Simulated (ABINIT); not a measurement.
# AgBr (Fm-3m): bands and cutoff in G0W0 with ABINIT, part 2 of 2

Wanted: a converged G0W0 gap of AgBr (Fm-3m), or an estimate of the limit.

ABINIT 10.8.3; LDA and many-body steps on it, plane waves. Known limits of the many-body steps: not at the basis limit; d shell near the gap, gap tends to lie low; no spin-orbit coupling; coarse k mesh.

So far. Step 3 (Screening, 4×4×4 mesh, 30 bands, screening to 76.2 eV): Local fields lower ε∞ by 6 %. On a Γ-centred mesh this coarse the value itself is usually too large, while a short band sum pulls it down. Step 4 (30 bands, 76.2 eV): The gap on the mesh goes from 0.37 eV to 1.85 eV, a correction of +1.48 eV.

The database entry behind the starting cell differs from later determinations by our own check (about 0.6 % short of the room-temperature cell), so it need not match the best structure at ambient conditions.

## 6. 70 bands, 141.5 eV

This step: G0W0 on LDA, plane waves, norm-conserving pseudopotentials.

The input, run.abi:

```
acell 3*1.0 Angstrom
rprim 
  -0.000000000000 2.870150000000 2.870150000000
  2.870150000000 0.000000000000 2.870150000000
  2.870150000000 2.870150000000 0.000000000000
ntypat 2
znucl 47 35
natom 2
typat 1 2
xred 
  0.000000000000 0.000000000000 0.000000000000
  0.500000000000 0.500000000000 0.500000000000
pp_dirpath "pseudos"
pseudos "Ag.upf, Br.upf"
ecut 39
ngkpt 4 4 4
nshiftk 1
shiftk 0 0 0
kptopt 1
chksymbreak 0
istwfk *1
occopt 1
irdwfk 1
optdriver 4
nband 70
gwcalctyp 0
ecutsigx 39
symsigma 1
nkptgw 2
kptgw 
  0.5000000000 0.0000000000 0.0000000000
  0.0000000000 0.0000000000 0.0000000000
bdgw 
  12 15
  11 17
ecuteps 5.2
irdscr 1
ppmodel 1
indata_prefix "in"
outdata_prefix "out"
tmpdata_prefix "tmp"
```

The run is started by

```sh
OMP_NUM_THREADS=1 mpirun -n 4 abinit run.abi > log
```

The program printed:

```text
.Version 10.8.3 of ABINIT. v10.8.2 released Aug 2026.

 Symmetries : space group Fm -3 m (#225); Bravais cF (face-center cubic)
[... echo of the input left out ...]
== DATASET  1 ==================================================================
-   mpi_nproc: 4, omp_nthreads: 1 (-1 if OMP is not activated)

--- !DatasetInfo
iteration_state: {dtset: 1, }
dimensions: {natom: 2, nkpt: 8, mband: 70, nsppol: 1, nspinor: 1, nspden: 1, mpw: 3727, }
cutoff_energies: {ecut:  39.0, pawecutdg:  -1.0, }
electrons: {nelect:   2.60000000E+01, charge:   0.00000000E+00, occopt:   1.00000000E+00, tsmear:   1.00000000E-02, }

 SIGMA: Calculation of the GW corrections

 Based on a program developped by R.W. Godby, V. Olevano, G. Onida, and L. Reining.
 Incorporated in ABINIT by V. Olevano, G.-M. Rignanese, and M. Torrent.
.Using double precision arithmetic ; gwpc =  8

[... cell and pseudopotentials left out ...]
--------------------------------------------------------------------------------

 ==== K-mesh for the wavefunctions ====
 Number of points in the irreducible wedge :     8
[... list of points left out ...]
 Together with 48 symmetry operations and time-reversal symmetry
 yields    64 points in the full Brillouin Zone.

 ==== Q-mesh for screening function ====
 Number of points in the irreducible wedge :     8
[... list of points left out ...]
 Together with 48 symmetry operations and time-reversal symmetry
 yields    64 points in the full Brillouin Zone.

 vcoul_init : cutoff-mode = AUXILIARY_FUNCTION
 q-points for optical limit:   1
     1)      0.000010    0.000020    0.000030
 setmesh: FFT mesh size selected  =    45x   45x   45
          total number of points  =        91125

 Number of electrons calculated from density =   26.0000; Expected =   26.0000
[...]
number of omega for Sigma on real axis              0
 max omega for Sigma on real axis  [eV]           0.00
 zcut for avoiding poles [eV]                     0.10

 EPSILON^-1 parameters (SCR file):
 dimension of the eps^-1 matrix on file            169
 dimension of the eps^-1 matrix used               169
 number of plane-waves for wavefunctions          3719
 number of bands                                    70
 number of q-points in IBZ                           8
 number of frequencies                               2
 number of real frequencies                          1
 number of imag frequencies                          1

 matrix elements of self-energy operator (all in [eV])

 Perturbative Calculation

--- !SelfEnergy_ee
iteration_state: {dtset: 1, }
kpoint     : [   0.500,    0.000,    0.000, ]
spin       : 1
KS_gap     :    3.498
QP_gap     :    4.599
Delta_QP_KS:    1.102
data: !SigmaeeData |
     Band     E0 <VxcDFT>   SigX SigC(E0)      Z dSigC/dE  Sig(E)    E-E0       E
       12   4.680 -19.533 -23.873   3.680   0.796  -0.257 -20.059  -0.525   4.154
       13   4.680 -19.533 -23.873   3.680   0.796  -0.257 -20.059  -0.525   4.154
       14   8.177  -9.321  -4.844  -3.782   0.830  -0.205  -8.744   0.576   8.753
[...]
--- !SelfEnergy_ee
iteration_state: {dtset: 1, }
kpoint     : [   0.000,    0.000,    0.000, ]
spin       : 1
KS_gap     :    2.306
QP_gap     :    3.687
Delta_QP_KS:    1.381
data: !SigmaeeData |
     Band     E0 <VxcDFT>   SigX SigC(E0)      Z dSigC/dE  Sig(E)    E-E0       E
[...]
16  14.535 -11.722  -6.604  -4.204   0.814  -0.229 -10.978   0.744  15.279
       17  14.535 -11.722  -6.604  -4.204   0.814  -0.229 -10.978   0.744  15.279

== END DATASET(S) ==============================================================
================================================================================

 -outvars: echo values of variables after computation  --------
           etotal      0.0000000000E+00
            nband          70
             nkpt           8
          spgroup         225
 [... the other variables as echoed above ...]

 Calculation completed.
```

This step gave:

- G0W0 gap on the points computed: 1.648 eV
- starting gap on the mesh: 0.3744 eV
- k of the valence top: 0.5, 0, 0
- k of the conduction bottom: 0, 0, 0
- Z at the valence top: 0.796
- Z at the conduction bottom: 0.824
- least direct G0W0 gap on the computed points: 3.686 eV

Against G0W0 in ABINIT (4×4×4 mesh, 30 bands, screening to 76.2 eV, Godby-Needs plasmon pole), the gap moves by −0.204 eV.

## 7. Screening, 4×4×4 mesh, 154 bands, screening to 217.7 eV

This step: RPA screening on LDA, plane waves, norm-conserving pseudopotentials.

Changes to run.abi since step 6:

```diff
@@ -23,17 +23,8 @@
 irdwfk 1
-optdriver 4
-nband 70
-gwcalctyp 0
-ecutsigx 39
-symsigma 1
-nkptgw 2
-kptgw 
-  0.5000000000 0.0000000000 0.0000000000
-  0.0000000000 0.0000000000 0.0000000000
-bdgw 
-  12 15
-  11 17
-ecuteps 5.2
-irdscr 1
-ppmodel 1
+optdriver 3
+nband 154
+ecuteps 8
+inclvkb 2
+awtr 1
+symchi 1
 indata_prefix "in"
```

The program printed:

```text
.Version 10.8.3 of ABINIT. v10.8.2 released Aug 2026.

 Symmetries : space group Fm -3 m (#225); Bravais cF (face-center cubic)
[... echo of the input left out ...]
== DATASET  1 ==================================================================
-   mpi_nproc: 4, omp_nthreads: 1 (-1 if OMP is not activated)

--- !DatasetInfo
iteration_state: {dtset: 1, }
dimensions: {natom: 2, nkpt: 8, mband: 154, nsppol: 1, nspinor: 1, nspden: 1, mpw: 3727, }
cutoff_energies: {ecut:  39.0, pawecutdg:  -1.0, }
[...]
--------------------------------------------------------------------------------
[... chi0 elements left out ...]
 For q-point:  0.000010 0.000020 0.000030
  dielectric constant =   7.7386
  dielectric constant without local fields =   8.3166

  Average fulfillment of the sum rule on Im[epsilon] for q-point    1 :     77.72  [%]
[... wings left out ...]
  q-point number  2        q = ( 0.250000, 0.000000, 0.000000) [r.l.u.]
--------------------------------------------------------------------------------
[... chi0 elements left out ...]
  Average fulfillment of the sum rule on Im[epsilon] for q-point    2 :     87.85  [%]

 [... 6 further q-points ...]
```

This step gave:

```yaml
eps_infinity_with_local_fields_on_this_mesh_along_the_program_s_q_direction: 7.739
the_same_without_local_fields: 8.317
plasma_frequency: 27.53 eV
plane_waves_in_the_screening_matrix: 331
```

## 8. 154 bands, 217.7 eV

This step: G0W0 on LDA, plane waves, norm-conserving pseudopotentials.

Changes to run.abi since step 7:

```diff
@@ -23,8 +23,17 @@
 irdwfk 1
-optdriver 3
+optdriver 4
 nband 154
+gwcalctyp 0
+ecutsigx 39
+symsigma 1
+nkptgw 2
+kptgw 
+  0.5000000000 0.0000000000 0.0000000000
+  0.0000000000 0.0000000000 0.0000000000
+bdgw 
+  12 15
+  11 17
 ecuteps 8
-inclvkb 2
-awtr 1
-symchi 1
+irdscr 1
+ppmodel 1
 indata_prefix "in"
```

The program printed:

```text
.Version 10.8.3 of ABINIT. v10.8.2 released Aug 2026.

 Symmetries : space group Fm -3 m (#225); Bravais cF (face-center cubic)
[... echo of the input left out ...]
== DATASET  1 ==================================================================
-   mpi_nproc: 4, omp_nthreads: 1 (-1 if OMP is not activated)

--- !DatasetInfo
iteration_state: {dtset: 1, }
dimensions: {natom: 2, nkpt: 8, mband: 154, nsppol: 1, nspinor: 1, nspden: 1, mpw: 3727, }
cutoff_energies: {ecut:  39.0, pawecutdg:  -1.0, }
[...]
Band     E0 <VxcDFT>   SigX SigC(E0)      Z dSigC/dE  Sig(E)    E-E0       E
[...]
16  14.535 -11.722  -6.604  -4.448   0.816  -0.225 -11.176   0.546  15.081
       17  14.535 -11.722  -6.604  -4.448   0.816  -0.225 -11.176   0.546  15.081

== END DATASET(S) ==============================================================
================================================================================

 -outvars: echo values of variables after computation  --------
           etotal      0.0000000000E+00
            nband         154
             nkpt           8
          spgroup         225
 [... the other variables as echoed above ...]

 Calculation completed.
```

Numbers from this step:

| Property | Result |
| --- | --- |
| G0W0 gap on the points computed | 1.744 eV |
| starting gap on the mesh | 0.3744 eV |
| k of the valence top | 0.5, 0, 0 |
| k of the conduction bottom | 0, 0, 0 |
| least direct G0W0 gap on the computed points | 3.806 eV |

Against G0W0 in ABINIT (4×4×4 mesh, 70 bands, screening to 141.5 eV, Godby-Needs plasmon pole), the gap moves by +0.096 eV.

## 9. Side by side

| run | mesh | bands | screening cutoff (eV) | DFT gap (eV) | gap on the mesh (eV) | direct (eV) | ε∞ used |
| --- | --- | --- | --- | --- | --- | --- | --- |
| 30 bands, 76.2 eV | 4×4×4 | 30 | 76.2 | 0.374 | 1.852 | 3.699 | 7.68 |
| 70 bands, 141.5 eV | 4×4×4 | 70 | 141.5 | 0.374 | 1.648 | 3.686 | 7.75 |
| 154 bands, 217.7 eV | 4×4×4 | 154 | 217.7 | 0.374 | 1.744 | 3.806 | 7.74 |

## 10. Summary of results

- 30 bands, 76.2 eV: 1.852 eV
- 70 bands, 141.5 eV: 1.648 eV
- 154 bands, 217.7 eV: 1.744 eV
- known limits: not at the basis limit; d shell near the gap, gap tends to lie low; no spin-orbit coupling; coarse k mesh

In words: From the first rung to the last the gap moves by −0.11 eV. The gap turns back along the series, so no limit is drawn from it. In the G0W0 runs levels were corrected at 2 k points alone, so a gap called «on the mesh» is the least over those, and an edge elsewhere would be missed. The 4×4×4 mesh is coarse for this cell, which bears on the long-range parts of exchange and screening. A d shell, filled or nearly so, lies near the gap. One-shot GW converges very slowly in bands there, not always from below, and on a semilocal start the gap tends to come out low; starts rich in exact exchange can overshoot instead. The many-body steps are scalar-relativistic: spin-orbit coupling is not in them.

[Paths, hosts, dates, memory and timing lines, banners, echoed tables and standing remarks are left out of the program output.]

[Logs are printed without paths, hosts, clocks, repeated set-up lines and the standing remarks that a program may print on its own settings, such as how far it seeks lower states.]

[Runs of the session that timed out or met a known fault of the program may be left out.]

[Hosts, paths, dates, database ids (printed as entryN), source tags and the programs' standing remarks are cut or masked in the printed files.]

[G0W0 gaps are taken among the corrected bands and points alone; a level outside them can change the order at an edge.]

[Where the unnamed code stands beside ABINIT at settings called matched, ABINIT's density can come from a denser mesh and the files from another edition; pairs whose starting gaps differed by over 0.03 eV were left out, so agreement reads better than it is.]
